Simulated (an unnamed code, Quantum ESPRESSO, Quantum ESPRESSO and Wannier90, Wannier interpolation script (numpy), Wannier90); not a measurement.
# Berry curvature and Hall response of MnSi

How large a transverse current does the Berry curvature of MnSi drive, and how does it follow the filling?

Method: PBE, plane waves, spinors with spin–orbit coupling; Wannier interpolation, in Quantum ESPRESSO and Wannier90.

The database entry behind the starting cell differs from later determinations by our own check (0.1 to 0.3 % short, probably kX units), so it need not match the best structure at ambient conditions.

### 1. The starting structure

Symmetry: P2_13, No. 198, cubic system. Conventional cell: a = 4.548 Å, b = 4.548 Å, c = 4.548 Å, α = 90.00°, β = 90.00°, γ = 90.00°. Nearest to Mn lie 7 Si at 2.30 to 2.53 Å. Nearest to Si lie 7 Mn at 2.30 to 2.53 Å. Farther neighbours are not listed.

The cell is taken from the Crystallography Open Database. 

### 2. The state with spin–orbit coupling

Anomalous and spin Hall currents need spin–orbit coupling here, so the states are spinors from the start. The run fixes the density and the energy scale for the windows of the Wannier step. With the coupling on, the direction of the moments lowers the symmetry and decides which components may be finite.

Starting order: parallel moments, majority spin along (0.71, 0.71, 0.00).

Input file scf.in:

```
&control
  calculation = 'scf', prefix = 'w', outdir = './tmp', pseudo_dir = './pseudo'
/
&system
  ibrav = 0, nat = 8, ntyp = 2
  ecutwfc = 72
  occupations = 'smearing', smearing = 'fd', degauss = 0.003675
  nbnd = 139
  noncolin = .true., lspinorb = .true.
  starting_magnetization(1) = 0.350, angle1(1) = 90.0000, angle2(1) = 45.0000
/
&electrons
  conv_thr = 1e-09, mixing_beta = 0.4, mixing_mode = 'plain', electron_maxstep = 100
/
CELL_PARAMETERS angstrom
 4.54800000 0.00000000 0.00000000
 0.00000000 4.54800000 0.00000000
 0.00000000 0.00000000 4.54800000
ATOMIC_SPECIES
 Mn 1.0 Mn.upf
 Si 1.0 Si.upf
ATOMIC_POSITIONS crystal
 Mn 0.13800000 0.13800000 0.13800000
 Mn 0.36200000 0.86200000 0.63800000
 Mn 0.63800000 0.36200000 0.86200000
 Mn 0.86200000 0.63800000 0.36200000
 Si 0.84600000 0.84600000 0.84600000
 Si 0.65400000 0.15400000 0.34600000
 Si 0.34600000 0.65400000 0.15400000
 Si 0.15400000 0.34600000 0.65400000
K_POINTS automatic
 4 4 4 0 0 0
```

Started as:

```bash
OMP_NUM_THREADS=1 mpirun -n 8 pw.x -nk 8 -in scf.in > scf.out
```

The program printed:

```text
[excerpt: banner, timings and solver notes left out]
Program PWSCF v.7.5 starts
     bravais-lattice index     =            0
     lattice parameter (alat)  =       8.5945  a.u.
     unit-cell volume          =     634.8308 (a.u.)^3
     number of atoms/cell      =            8
     number of atomic types    =            2
     number of electrons       =        76.00
     number of Kohn-Sham states=          139
     kinetic-energy cutoff     =      72.0000  Ry
     charge density cutoff     =     288.0000  Ry
     scf convergence threshold =      1.0E-09
     mixing beta               =       0.4000
     number of iterations used =            8  plain     mixing
     Exchange-correlation= PBE
                           (   1   4   3   4   0   0   0)
     Noncollinear calculation with spin-orbit
     celldm(1)=   8.594474  celldm(2)=   0.000000  celldm(3)=   0.000000
     celldm(4)=   0.000000  celldm(5)=   0.000000  celldm(6)=   0.000000
     crystal axes: (cart. coord. in units of alat)
               a(1) = (   1.000000   0.000000   0.000000 )
               a(2) = (   0.000000   1.000000   0.000000 )
               a(3) = (   0.000000   0.000000   1.000000 )
     reciprocal axes: (cart. coord. in units 2 pi/alat)
               b(1) = (  1.000000  0.000000  0.000000 )
               b(2) = (  0.000000  1.000000  0.000000 )
               b(3) = (  0.000000  0.000000  1.000000 )
     PseudoPot. # 1 for Mn read from file:
     ./pseudo/Mn.upf
     Pseudo is Norm-conserving + core correction, Zval = 15.0
     Generated using ONCVPSP code by D. R. Hamann
     PseudoPot. # 2 for Si read from file:
     ./pseudo/Si.upf
     Pseudo is Norm-conserving + core correction, Zval =  4.0
     Generated using ONCVPSP code by D. R. Hamann
     atomic species   valence    mass     pseudopotential
     Mn               15.00     1.00000     Mn( 1.00)
     Si                4.00     1.00000     Si( 1.00)
      2 Sym. Ops. (no inversion) found ( 1 have fractional translation)
   Cartesian axes
     site n.     atom                  positions (alat units)
         1        Mn     tau(   1) = (   0.1380000   0.1380000   0.1380000  )
         2        Mn     tau(   2) = (   0.3620000   0.8620000   0.6380000  )
         3        Mn     tau(   3) = (   0.6380000   0.3620000   0.8620000  )
         4        Mn     tau(   4) = (   0.8620000   0.6380000   0.3620000  )
         5        Si     tau(   5) = (   0.8460000   0.8460000   0.8460000  )
         6        Si     tau(   6) = (   0.6540000   0.1540000   0.3460000  )
[... cut ...]
    31.8317  31.8318  31.8791
          k =-0.5000 0.5000 0.2500 (  6536 PWs)   bands (ev):
   -63.8949 -63.8945 -63.8865 -63.8860 -62.7624 -62.7624 -62.7536 -62.7536
   -33.3527 -33.3246 -33.2910 -33.2654 -33.0630 -33.0486 -32.9607 -32.9535
   -32.3054 -32.2729 -32.2486 -32.2178 -31.6602 -31.6389 -31.5927 -31.5637
   -31.3645 -31.3534 -31.2284 -31.2003 -31.0951 -31.0688 -31.0205 -30.9786
     6.0474   6.0474   6.0947   6.0947   7.0428   7.0428   7.0487   7.0489
     9.7486   9.7486   9.8411   9.8411  10.8410  10.8412  11.0035  11.0036
    12.6253  12.6256  12.7685  12.7691  13.1975  13.1979  13.2492  13.2499
    13.3253  13.3260  13.5643  13.5646  13.9692  13.9693  14.4035  14.4078
    14.4340  14.4386  14.6732  14.6795  14.7887  14.7966  15.0403  15.0434
    15.4411  15.4428  15.6395  15.6483  15.7334  15.7403  16.1959  16.1998
    16.2699  16.2734  16.7097  16.7101  17.0399  17.0403  17.5382  17.5383
    19.1532  19.1533  19.5199  19.5200  20.2227  20.2229  20.7313  20.7313
    21.4952  21.4954  21.6334  21.6335  22.2909  22.2910  22.4455  22.4459
    22.5083  22.5086  22.7336  22.7336  23.7534  23.7534  23.9967  23.9967
    25.4968  25.4970  25.6841  25.6848  25.7629  25.7637  25.9529  25.9530
    27.1124  27.1124  27.3026  27.3028  27.6470  27.6471  27.7775  27.7776
    29.6334  29.6335  29.8122  29.8122  30.0607  30.0608  30.0929  30.0930
    31.8289  31.8291  31.8815
     the Fermi energy is    15.8441 ev
!    total energy              =    -905.27145095 Ry
     estimated scf accuracy    <          8.5E-10 Ry
     smearing contrib. (-TS)   =      -0.00276481 Ry
     internal energy E=F+TS    =    -905.26868615 Ry
     The total energy is F=E-TS. E is the sum of the following terms:
     one-electron contribution =    -439.74072373 Ry
     hartree contribution      =     263.90056074 Ry
     xc contribution           =    -159.19718879 Ry
     ewald contribution        =    -570.23133436 Ry
     total magnetization       =     2.95     2.95     0.00 Bohr mag/cell
     absolute magnetization    =     4.98 Bohr mag/cell
     convergence has been achieved in  29 iterations
     XML data file, charge density, pseudopotentials, collected wavefunctions
     Called by init_run:
     Called by electrons:
     Called by c_bands:
     Called by *egterg:
     Called by h_psi:
                                        0.00s GPU  (     628 calls)
     General routines
     Parallel routines
=------------------------------------------------------------------------------=
   JOB DONE.
=------------------------------------------------------------------------------=
=------------------------------------------------------------------------------=
   JOB DONE.
=------------------------------------------------------------------------------=
```

It took 14 min on 8 MPI ranks of Arm Neoverse V1, shared host.

Numbers from this step:

```
Fermi energy           : 15.84 eV
magnetization          : 2.95, 2.95, 0 μB
absolute magnetization : 4.98 μB
```

Spin moment in the sphere by atom:

| atom | x (μB) | y (μB) | z (μB) | size |
| --- | --- | --- | --- | --- |
| Mn1 | 0.76 | 0.76 | 0.00 | 1.08 |
| Mn2 | 0.76 | 0.76 | 0.00 | 1.08 |
| Mn3 | 0.76 | 0.76 | 0.00 | 1.08 |
| Mn4 | 0.76 | 0.76 | 0.00 | 1.08 |
| Si5 | -0.04 | -0.04 | 0.00 | 0.05 |
| Si6 | -0.04 | -0.04 | 0.00 | 0.05 |
| Si7 | -0.04 | -0.04 | 0.00 | 0.05 |
| Si8 | -0.04 | -0.04 | 0.00 | 0.05 |

The largest moment ends at 1.1 μB, far under the largest typed one.

### 3. States along a path

A path that lies mostly off the mesh serves as the test of the interpolation.

Input file bands.in:

```
&control
  calculation = 'bands', prefix = 'w', outdir = './tmp', pseudo_dir = './pseudo', verbosity = 'low'
/
&system
  ibrav = 0, nat = 8, ntyp = 2
  ecutwfc = 72
  occupations = 'smearing', smearing = 'fd', degauss = 0.003675
  nbnd = 139
  noncolin = .true., lspinorb = .true.
  starting_magnetization(1) = 0.350, angle1(1) = 90.0000, angle2(1) = 45.0000
/
&electrons
  conv_thr = 1e-09, mixing_beta = 0.4, mixing_mode = 'plain', electron_maxstep = 100, diago_full_acc = .true.
/
CELL_PARAMETERS angstrom
 4.54800000 0.00000000 0.00000000
 0.00000000 4.54800000 0.00000000
 0.00000000 0.00000000 4.54800000
ATOMIC_SPECIES
 Mn 1.0 Mn.upf
 Si 1.0 Si.upf
ATOMIC_POSITIONS crystal
 Mn 0.13800000 0.13800000 0.13800000
 Mn 0.36200000 0.86200000 0.63800000
 Mn 0.63800000 0.36200000 0.86200000
 Mn 0.86200000 0.63800000 0.36200000
 Si 0.84600000 0.84600000 0.84600000
 Si 0.65400000 0.15400000 0.34600000
 Si 0.34600000 0.65400000 0.15400000
 Si 0.15400000 0.34600000 0.65400000
K_POINTS crystal_b
6
 0.00000000 0.00000000 0.00000000 10
 0.00000000 0.50000000 0.00000000 10
 0.50000000 0.50000000 0.00000000 10
 0.00000000 0.00000000 0.00000000 10
 0.50000000 0.50000000 0.50000000 10
 0.00000000 0.50000000 0.00000000 10
```

Started as:

```bash
OMP_NUM_THREADS=1 mpirun -n 8 pw.x -nk 8 -in bands.in > bands.out
```

The program printed:

```text
[excerpt: banner, timings and solver notes left out]
[banner, memory and clock lines left out]
     bravais-lattice index     =            0
     lattice parameter (alat)  =       8.5945  a.u.
     unit-cell volume          =     634.8308 (a.u.)^3
     number of atoms/cell      =            8
     number of atomic types    =            2
     number of electrons       =        76.00
     number of Kohn-Sham states=          139
     kinetic-energy cutoff     =      72.0000  Ry
     charge density cutoff     =     288.0000  Ry
     Exchange-correlation= PBE
[...]
18.1523  18.1615  18.6754  18.7030  20.4299  20.4423  20.5110  20.5144
    20.7264  20.7307  21.0348  21.0392  21.0450  21.0476  21.3439  21.3474
    21.6462  21.6609  21.9063  21.9194  22.5263  22.5269  22.7630  22.7631
    24.7734  24.7741  24.8325  24.8332  26.9769  26.9775  27.0818  27.0828
    27.2219  27.2257  27.3341  27.3391  29.4239  29.4349  29.4645  29.4746
    30.5234  30.5262  30.5938  30.5966  31.3515  31.3581  31.3710  31.3788
    32.1948  32.1988  32.2080
     XML data file, pseudopotentials, collected wavefunctions
                                        0.00s GPU  (     310 calls)
                                        0.00s GPU  (     310 calls)
```

Wall time 5.6 min (8 MPI ranks); 45 min of CPU time.

### 4. Non-self-consistent run

This interface needs every point of a uniform mesh, without symmetry, and many empty states for the outer window.

Input file nscf.in:

```
&control
  calculation = 'nscf', prefix = 'w', outdir = './tmp', pseudo_dir = './pseudo', verbosity = 'low'
/
&system
  ibrav = 0, nat = 8, ntyp = 2
  ecutwfc = 72
  occupations = 'smearing', smearing = 'fd', degauss = 0.003675
  nbnd = 242
  noncolin = .true., lspinorb = .true.
  starting_magnetization(1) = 0.350, angle1(1) = 90.0000, angle2(1) = 45.0000
  nosym = .true., noinv = .true.
/
&electrons
  conv_thr = 1e-09, mixing_beta = 0.4, mixing_mode = 'plain', electron_maxstep = 100, diago_full_acc = .true.
/
CELL_PARAMETERS angstrom
 4.54800000 0.00000000 0.00000000
 0.00000000 4.54800000 0.00000000
 0.00000000 0.00000000 4.54800000
ATOMIC_SPECIES
 Mn 1.0 Mn.upf
 Si 1.0 Si.upf
ATOMIC_POSITIONS crystal
 Mn 0.13800000 0.13800000 0.13800000
 Mn 0.36200000 0.86200000 0.63800000
 Mn 0.63800000 0.36200000 0.86200000
 Mn 0.86200000 0.63800000 0.36200000
 Si 0.84600000 0.84600000 0.84600000
 Si 0.65400000 0.15400000 0.34600000
 Si 0.34600000 0.65400000 0.15400000
 Si 0.15400000 0.34600000 0.65400000
K_POINTS crystal
27
 0.0000000000 0.0000000000 0.0000000000 0.03703704
 0.0000000000 0.0000000000 0.3333333333 0.03703704
 0.0000000000 0.0000000000 0.6666666667 0.03703704
 ... (the rest of the uniform mesh)
```

Started as:

```bash
OMP_NUM_THREADS=1 mpirun -n 8 pw.x -nk 8 -in nscf.in > nscf.out
```

The program printed:

```text
[excerpt: banner, timings and solver notes left out]
[banner, memory and clock lines left out]
     bravais-lattice index     =            0
     lattice parameter (alat)  =       8.5945  a.u.
     unit-cell volume          =     634.8308 (a.u.)^3
     number of atoms/cell      =            8
     number of atomic types    =            2
     number of electrons       =        76.00
     number of Kohn-Sham states=          242
     kinetic-energy cutoff     =      72.0000  Ry
     charge density cutoff     =     288.0000  Ry
[...]
49.3223  49.3319  50.2636  50.4032  50.5905  50.7121  50.8778  50.9760
    51.3854  51.5426  51.5460  51.6207  52.4823  52.5117  52.5202  52.5928
    52.9361  53.0047  53.5719  53.6766  53.8324  53.9188  54.1160  54.2126
    54.2509  54.3944  54.7134  54.7791  54.9631  55.0565  55.5252  55.6694
    55.7095  55.8435
     the Fermi energy is    15.8064 ev
     (compare with:    15.8441 eV, computed in scf)
     XML data file, pseudopotentials, collected wavefunctions
                                        0.00s GPU  (     159 calls)
                                        0.00s GPU  (     159 calls)
```

Wall time 6.1 min (8 MPI ranks); 49 min of CPU time.

### 5. Overlaps, projections and spin matrices

Overlaps between neighbouring points give spreads and the position operator; the spin matrices serve the spin current.

Input file pw2wan.in:

```
&inputpp
  outdir = './tmp', prefix = 'w', seedname = 'w'
  write_mmn = .true., write_amn = .true., write_spn = .true., spn_formatted = .true.
/
```

Started as:

```bash
OMP_NUM_THREADS=1 mpirun -n 8 pw2wannier90.x -in pw2wan.in > pw2wannier90.out
```

The program printed:

```text
[excerpt: banner, timings and solver notes left out]
[banner, memory and clock lines left out]
     Reading nscf_save data
     ./tmp/w.save/
     IMPORTANT: XC functional enforced from input :
     Exchange-correlation= PBE
                           (   1   4   3   4   0   0   0)
     Any further DFT definition will be discarded
     Please, verify this is what you really want
     Reading collected, re-writing distributed wavefunctions
      Spin CASE ( non-collinear )
  Wannier mode is: standalone
  -----------------
  *** Reading nnkp
  -----------------
[...]
0.138000    0.138000    0.138000  1  1  1    1.000000
[... cut ...]
  *** Compute  A projections
  Number of local k points =       27
  AMN calculated
  ---------------
  *** Compute  M
  ---------------
  Number of local k points =       27
  MMN calculated
  ------------------
  *** Compute  Spin
  ------------------
  Number of local k points =       27
  SPIN calculated
  *** Orbital terms are not computed
  *** SHC terms are not computed
  ----------------
  *** Write bands
  ----------------
  *** Plot info is not printed
  *** Parity info is not printed
  ------------
  *** Stop pp
  ------------
     Internal routines:
     Internal routines:
```

Elapsed: 50 s, on 8 MPI ranks.

### 6. Wannier90

The subspace is chosen for smoothness across the zone with the frozen states kept; with no localisation steps the functions are the projections of the trial orbitals on that subspace.

Input file w.win:

```
num_wann = 104
num_bands = 210
exclude_bands = 1-32
dis_win_max = 55.01
dis_froz_max = 17.84
dis_num_iter = 100
dis_conv_tol = 1e-7
dis_mix_ratio = 0.8
num_iter = 0
conv_tol = 1e-6
conv_window = 4
num_print_cycles = 50
guiding_centres = true
spinors = true
spn_formatted = true
write_u_matrices = true
begin projections
f=0.138000,0.138000,0.138000:s;p;d
f=0.362000,0.862000,0.638000:s;p;d
f=0.638000,0.362000,0.862000:s;p;d
f=0.862000,0.638000,0.362000:s;p;d
f=0.846000,0.846000,0.846000:s;p
f=0.654000,0.154000,0.346000:s;p
f=0.346000,0.654000,0.154000:s;p
f=0.154000,0.346000,0.654000:s;p
end projections
begin unit_cell_cart
ang
 4.54800000 0.00000000 0.00000000
 0.00000000 4.54800000 0.00000000
 0.00000000 0.00000000 4.54800000
end unit_cell_cart
begin atoms_frac
Mn 0.13800000 0.13800000 0.13800000
Mn 0.36200000 0.86200000 0.63800000
Mn 0.63800000 0.36200000 0.86200000
Mn 0.86200000 0.63800000 0.36200000
Si 0.84600000 0.84600000 0.84600000
Si 0.65400000 0.15400000 0.34600000
Si 0.34600000 0.65400000 0.15400000
Si 0.15400000 0.34600000 0.65400000
end atoms_frac
mp_grid = 3 3 3
begin kpoints
 0.0000000000 0.0000000000 0.0000000000
 0.0000000000 0.0000000000 0.3333333333
 0.0000000000 0.0000000000 0.6666666667
 ... (the rest of the uniform mesh)
end kpoints
```

Started as:

```bash
OMP_NUM_THREADS=1 mpirun -n 8 wannier90.x w > wannier90.out
```

The program printed:

```text
[excerpt: banners, tables of k-points and intermediate centres left out]
                                    SYSTEM
                                    ------
                              Lattice Vectors (Ang)
                    a_1     4.548000   0.000000   0.000000
                    a_2     0.000000   4.548000   0.000000
                    a_3     0.000000   0.000000   4.548000
                   Unit Cell Volume:      94.07221  (Ang^3)
                        Reciprocal-Space Vectors (Ang^-1)
                    b_1     1.381527   0.000000   0.000000
                    b_2     0.000000   1.381527   0.000000
                    b_3     0.000000   0.000000   1.381527
 *----------------------------------------------------------------------------*
 |   Site       Fractional Coordinate          Cartesian Coordinate (Ang)     |
 +----------------------------------------------------------------------------+
 | mn   1   0.13800   0.13800   0.13800   |    0.62762   0.62762   0.62762    |
 | mn   2   0.36200   0.86200   0.63800   |    1.64638   3.92038   2.90162    |
 | mn   3   0.63800   0.36200   0.86200   |    2.90162   1.64638   3.92038    |
 | mn   4   0.86200   0.63800   0.36200   |    3.92038   2.90162   1.64638    |
 | si   1   0.84600   0.84600   0.84600   |    3.84761   3.84761   3.84761    |
[... cut ...]
  WF centre and spread   86  (  2.909711,  0.879319,  1.666241 )     1.23020361
  WF centre and spread   87  (  2.879692,  0.634331,  1.393873 )     1.23004600
  WF centre and spread   88  (  2.879399,  0.634022,  1.393982 )     1.22980864
  WF centre and spread   89  (  1.574908,  2.973042,  0.699206 )     1.22234318
  WF centre and spread   90  (  1.574843,  2.972983,  0.699153 )     1.22234347
  WF centre and spread   91  (  1.394267,  2.881624,  0.635058 )     1.23055558
  WF centre and spread   92  (  1.393509,  2.881103,  0.635284 )     1.23024369
  WF centre and spread   93  (  1.637938,  3.154073,  0.607753 )     1.22980540
  WF centre and spread   94  (  1.638310,  3.154083,  0.607524 )     1.22987120
  WF centre and spread   95  (  1.666646,  2.908927,  0.880968 )     1.22996612
  WF centre and spread   96  (  1.666339,  2.908971,  0.880958 )     1.22944615
  WF centre and spread   97  (  0.699157,  1.575017,  2.973153 )     1.22234346
  WF centre and spread   98  (  0.699092,  1.574958,  2.973206 )     1.22234318
  WF centre and spread   99  (  0.880491,  1.666897,  2.909284 )     1.23024369
  WF centre and spread  100  (  0.879733,  1.666376,  2.909058 )     1.23055558
  WF centre and spread  101  (  0.635690,  1.393917,  2.881524 )     1.22987120
  WF centre and spread  102  (  0.636062,  1.393927,  2.881753 )     1.22980540
  WF centre and spread  103  (  0.607661,  1.639029,  3.154958 )     1.22944615
  WF centre and spread  104  (  0.607354,  1.639073,  3.154968 )     1.22996612
  Sum of centres and spreads (236.496000,236.496000,236.502040 )   130.95081529
         Spreads (Ang^2)       Omega I      =    69.561499818
        ================       Omega D      =     0.010346972
                               Omega OD     =    61.378968923
    Final Spread (Ang^2)       Omega Total  =   130.950815713
 Writing checkpoint file w.chk... done
 *---------------------------------------------------------------------------*
 |                               PLOTTING                                    |
 *---------------------------------------------------------------------------*
 *===========================================================================*
 *===========================================================================*
 All done: wannier90 exiting
```

Wannier90's subspace iteration was stopped at its cap, which is common practice; the check of the interpolation is the first test of the model.

This step gave:

```
gauge-invariant spread : 69.56 Å²
diagonal spread        : 0.01035 Å²
off-diagonal spread    : 61.38 Å²
total spread           : 131.0 Å²
```

[end of part 1 of 3]

[Logs and program files are shortened in this print: banners, set-up blocks, solver, clock and traceback lines can be left out without a mark of their own.]

[Logs are printed without paths, hosts, clocks, repeated set-up lines and the standing remarks that a program may print on its own settings, such as how far it seeks lower states.]

[Hosts, paths, dates, database ids (printed as entryN), source tags and the programs' standing remarks are cut or masked in the printed files.]

[Where a cell is said to come from a database of computed structures, the database is the Materials Project.]

[Lattice constants of own cells that a recipe calls measured were typed without a cited source.]
